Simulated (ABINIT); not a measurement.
# SiC (F-43m): G0W0 in ABINIT against the wavefunction cutoff in GW, part 2 of 2

Wanted: the cheapest wavefunction cutoff in GW that holds the gap of SiC (F-43m).

ABINIT 10.8.3; PBE and many-body steps on it, plane waves. Known limits of the many-body steps: not at the basis limit.

So far. Step 2 (Screening, 6×6×6 mesh, 99 bands, screening to 261.2 eV): Local fields lower ε∞ by 9 %. Step 5 (18.5 Ha): The gap on the mesh goes from 1.36 eV to 2.07 eV, a correction of +0.71 eV.

## Step 6: Screening, 6×6×6 mesh, 99 bands, screening to 261.2 eV

This step: RPA screening on PBE, plane waves, norm-conserving pseudopotentials.

The input, run.abi:

```
acell 3*1.0 Angstrom
rprim 
  -0.000000000000 2.179000000000 2.179000000000
  2.179000000000 0.000000000000 2.179000000000
  2.179000000000 2.179000000000 -0.000000000000
ntypat 2
znucl 14 6
natom 2
typat 1 2
xred 
  0.000000000000 0.000000000000 0.000000000000
  0.250000000000 0.250000000000 0.250000000000
pp_dirpath "pseudos"
pseudos "Si.upf, C.upf"
ecut 37
ngkpt 6 6 6
nshiftk 1
shiftk 0 0 0
kptopt 1
chksymbreak 0
istwfk *1
occopt 1
irdwfk 1
optdriver 3
nband 99
ecuteps 9.6
inclvkb 2
awtr 1
symchi 1
ecutwfn 27.8
indata_prefix "in"
outdata_prefix "out"
tmpdata_prefix "tmp"
```

The run is started by

```bash
> OMP_NUM_THREADS=1 mpirun -n 4 abinit run.abi > log
```

Output:

```text
.Version 10.8.3 of ABINIT. v10.8.2 released Aug 2026.

 Symmetries : space group F-4 3 m (#216); Bravais cF (face-center cubic)
[... echo of the input left out ...]
== DATASET  1 ==================================================================
-   mpi_nproc: 4, omp_nthreads: 1 (-1 if OMP is not activated)

--- !DatasetInfo
iteration_state: {dtset: 1, }
dimensions: {natom: 2, nkpt: 16, mband: 99, nsppol: 1, nspinor: 1, nspden: 1, mpw: 1002, }
cutoff_energies: {ecut:  27.8, pawecutdg:  -1.0, }
[...]
--------------------------------------------------------------------------------
[... chi0 elements left out ...]
 For q-point:  0.000010 0.000020 0.000030
  dielectric constant =   7.0833
  dielectric constant without local fields =   7.7450

  Average fulfillment of the sum rule on Im[epsilon] for q-point    1 :     91.27  [%]
[... wings left out ...]
  q-point number  2        q = ( 0.166667, 0.000000, 0.000000) [r.l.u.]
--------------------------------------------------------------------------------
[... chi0 elements left out ...]
  Average fulfillment of the sum rule on Im[epsilon] for q-point    2 :     95.93  [%]

 [... 14 further q-points ...]
```

Elapsed: 58 s, on 4 MPI ranks of Intel Xeon 6975P-C (Granite Rapids), shared host; peak memory 0.75 GiB.

Numbers from this step:

```
ε∞ with local fields, on this mesh, along the program's q direction : 7.083
the same without local fields                                       : 7.745
plasma frequency                                                    : 23.09 eV
plane waves in the screening matrix                                 : 181
```

## Step 7: 27.8 Ha

This step: G0W0 on PBE, plane waves, norm-conserving pseudopotentials.

Changes to run.abi since step 6:

```diff
@@ -23,8 +23,17 @@
 irdwfk 1
-optdriver 3
+optdriver 4
 nband 99
+gwcalctyp 0
+ecutsigx 27.8
+symsigma 1
+nkptgw 2
+kptgw 
+  0.0000000000 0.0000000000 0.0000000000
+  0.5000000000 0.5000000000 0.0000000000
+bdgw 
+  2 8
+  3 6
 ecuteps 9.6
-inclvkb 2
-awtr 1
-symchi 1
+irdscr 1
+ppmodel 1
 ecutwfn 27.8
```

Output:

```text
.Version 10.8.3 of ABINIT. v10.8.2 released Aug 2026.

 Symmetries : space group F-4 3 m (#216); Bravais cF (face-center cubic)
[... echo of the input left out ...]
== DATASET  1 ==================================================================
-   mpi_nproc: 4, omp_nthreads: 1 (-1 if OMP is not activated)

--- !DatasetInfo
iteration_state: {dtset: 1, }
dimensions: {natom: 2, nkpt: 16, mband: 99, nsppol: 1, nspinor: 1, nspden: 1, mpw: 1002, }
cutoff_energies: {ecut:  27.8, pawecutdg:  -1.0, }
[...]
Band     E0 <VxcDFT>   SigX SigC(E0)      Z dSigC/dE  Sig(E)    E-E0       E
[...]
5   8.196 -10.505  -6.372  -3.955   0.820  -0.220 -10.359   0.146   8.342
        6  11.168 -10.770  -5.961  -4.423   0.822  -0.216 -10.453   0.317  11.486

== END DATASET(S) ==============================================================
================================================================================

 -outvars: echo values of variables after computation  --------
           etotal      0.0000000000E+00
            nband          99
             nkpt          16
          spgroup         216
 [... the other variables as echoed above ...]

 Calculation completed.
```

Wall time 13 s (4 MPI ranks); peak memory 0.81 GiB.

Numbers from this step:

```
G0W0 gap on the points computed              : 2.083 eV
starting gap on the mesh                     : 1.361 eV
k of the valence top                         : 0, 0, 0
k of the conduction bottom                   : 0.5, 0.5, 0
least direct G0W0 gap on the computed points : 5.585 eV
```

Against the run before, the gap moves by +0.016 eV.

## Step 8: Screening, 6×6×6 mesh, 99 bands, screening to 261.2 eV

This step: RPA screening on PBE, plane waves, norm-conserving pseudopotentials.

Changes to run.abi since step 7:

```diff
@@ -23,18 +23,8 @@
 irdwfk 1
-optdriver 4
+optdriver 3
 nband 99
-gwcalctyp 0
-ecutsigx 27.8
-symsigma 1
-nkptgw 2
-kptgw 
-  0.0000000000 0.0000000000 0.0000000000
-  0.5000000000 0.5000000000 0.0000000000
-bdgw 
-  2 8
-  3 6
 ecuteps 9.6
-irdscr 1
-ppmodel 1
-ecutwfn 27.8
+inclvkb 2
+awtr 1
+symchi 1
 indata_prefix "in"
```

Output:

```text
.Version 10.8.3 of ABINIT. v10.8.2 released Aug 2026.

 Symmetries : space group F-4 3 m (#216); Bravais cF (face-center cubic)
[... echo of the input left out ...]
== DATASET  1 ==================================================================
-   mpi_nproc: 4, omp_nthreads: 1 (-1 if OMP is not activated)

--- !DatasetInfo
iteration_state: {dtset: 1, }
dimensions: {natom: 2, nkpt: 16, mband: 99, nsppol: 1, nspinor: 1, nspden: 1, mpw: 1524, }
cutoff_energies: {ecut:  37.0, pawecutdg:  -1.0, }
[...]
--------------------------------------------------------------------------------
[... chi0 elements left out ...]
 For q-point:  0.000010 0.000020 0.000030
  dielectric constant =   7.0819
  dielectric constant without local fields =   7.7434

  Average fulfillment of the sum rule on Im[epsilon] for q-point    1 :     91.28  [%]
[... wings left out ...]
  q-point number  2        q = ( 0.166667, 0.000000, 0.000000) [r.l.u.]
--------------------------------------------------------------------------------
[... chi0 elements left out ...]
  Average fulfillment of the sum rule on Im[epsilon] for q-point    2 :     95.93  [%]

 [... 14 further q-points ...]
```

The job ended after 57 s (4 MPI ranks; peak memory 0.78 GiB; 3.8 min of CPU time).

Numbers from this step:

```
ε∞ with local fields, on this mesh, along the program's q direction : 7.082
the same without local fields                                       : 7.743
plasma frequency                                                    : 23.09 eV
plane waves in the screening matrix                                 : 181
```

## Step 9: 37 Ha

This step: G0W0 on PBE, plane waves, norm-conserving pseudopotentials.

Changes to run.abi since step 8:

```diff
@@ -23,8 +23,17 @@
 irdwfk 1
-optdriver 3
+optdriver 4
 nband 99
+gwcalctyp 0
+ecutsigx 37
+symsigma 1
+nkptgw 2
+kptgw 
+  0.0000000000 0.0000000000 0.0000000000
+  0.5000000000 0.5000000000 0.0000000000
+bdgw 
+  2 8
+  3 6
 ecuteps 9.6
-inclvkb 2
-awtr 1
-symchi 1
+irdscr 1
+ppmodel 1
 indata_prefix "in"
```

Output:

```text
.Version 10.8.3 of ABINIT. v10.8.2 released Aug 2026.

 Symmetries : space group F-4 3 m (#216); Bravais cF (face-center cubic)
[... echo of the input left out ...]
== DATASET  1 ==================================================================
-   mpi_nproc: 4, omp_nthreads: 1 (-1 if OMP is not activated)

--- !DatasetInfo
iteration_state: {dtset: 1, }
dimensions: {natom: 2, nkpt: 16, mband: 99, nsppol: 1, nspinor: 1, nspden: 1, mpw: 1524, }
cutoff_energies: {ecut:  37.0, pawecutdg:  -1.0, }
[...]
Band     E0 <VxcDFT>   SigX SigC(E0)      Z dSigC/dE  Sig(E)    E-E0       E
[...]
5   8.196 -10.505  -6.372  -3.955   0.820  -0.220 -10.359   0.146   8.343
        6  11.168 -10.770  -5.961  -4.423   0.822  -0.216 -10.453   0.317  11.485

== END DATASET(S) ==============================================================
================================================================================

 -outvars: echo values of variables after computation  --------
           etotal      0.0000000000E+00
            nband          99
             nkpt          16
          spgroup         216
 [... the other variables as echoed above ...]

 Calculation completed.
```

The job ended after 14 s (4 MPI ranks; peak memory 0.83 GiB).

This step gave:

```yaml
g0w0_gap_on_the_points_computed: 2.088 eV
starting_gap_on_the_mesh: 1.361 eV
k_of_the_valence_top: 0, 0, 0
k_of_the_conduction_bottom: 0.5, 0.5, 0
least_direct_g0w0_gap_on_the_computed_points: 5.587 eV
```

Against the run before, the gap moves by +0.005 eV.

## Step 10: Side by side

Times are wall times on 4 MPI ranks of Intel Xeon 6975P-C (Granite Rapids), shared host, good to a factor of about two. A run's time includes the screening step that it read.

```
    run   mesh  bands  screening cutoff (eV)  DFT gap (eV)  gap on the mesh (eV)  direct (eV)  ε∞ used  time
11.1 Ha  6×6×6     99                  261.2         1.361                 2.002        5.533     7.16  44 s
18.5 Ha  6×6×6     99                  261.2         1.361                 2.067        5.573     7.10  38 s
27.8 Ha  6×6×6     99                  261.2         1.361                 2.083        5.585     7.08  72 s
  37 Ha  6×6×6     99                  261.2         1.361                 2.088        5.587     7.08  70 s
```

## Step 11: Summary of results

```json
{
  "11.1 Ha": "2.002 eV",
  "18.5 Ha": "2.067 eV",
  "27.8 Ha": "2.083 eV",
  "37 Ha": "2.088 eV",
  "known limits": "not at the basis limit"
}
```

What this shows: The setting moved: wavefunction cutoff in GW. From 11.1 Ha to 37 Ha the gap moves by +0.09 eV. It holds to 0.03 eV from 18.5 Ha on. Bands and screening cutoff are coupled, so a series along one setting does not show full convergence. The exchange cutoff follows the wavefunction cutoff here. Bands and cutoff are finite, so the gap is not at the basis limit. The miss can reach some tenths of an eV and take either sign; the mesh is an error of its own. In the G0W0 runs levels were corrected at 2 k points alone, so a gap called «on the mesh» is the least over those, and an edge elsewhere would be missed.

[Paths, hosts, dates, memory and timing lines, banners, echoed tables and standing remarks are left out of the program output.]

[Logs are printed without paths, hosts, clocks, repeated set-up lines and the standing remarks that a program may print on its own settings, such as how far it seeks lower states.]

[Runs of the session that timed out or met a known fault of the program may be left out.]

[Hosts, paths, dates, database ids (printed as entryN), source tags and the programs' standing remarks are cut or masked in the printed files.]

[G0W0 gaps are taken among the corrected bands and points alone; a level outside them can change the order at an edge.]

[Where the unnamed code stands beside ABINIT at settings called matched, ABINIT's density can come from a denser mesh and the files from another edition; pairs whose starting gaps differed by over 0.03 eV were left out, so agreement reads better than it is.]
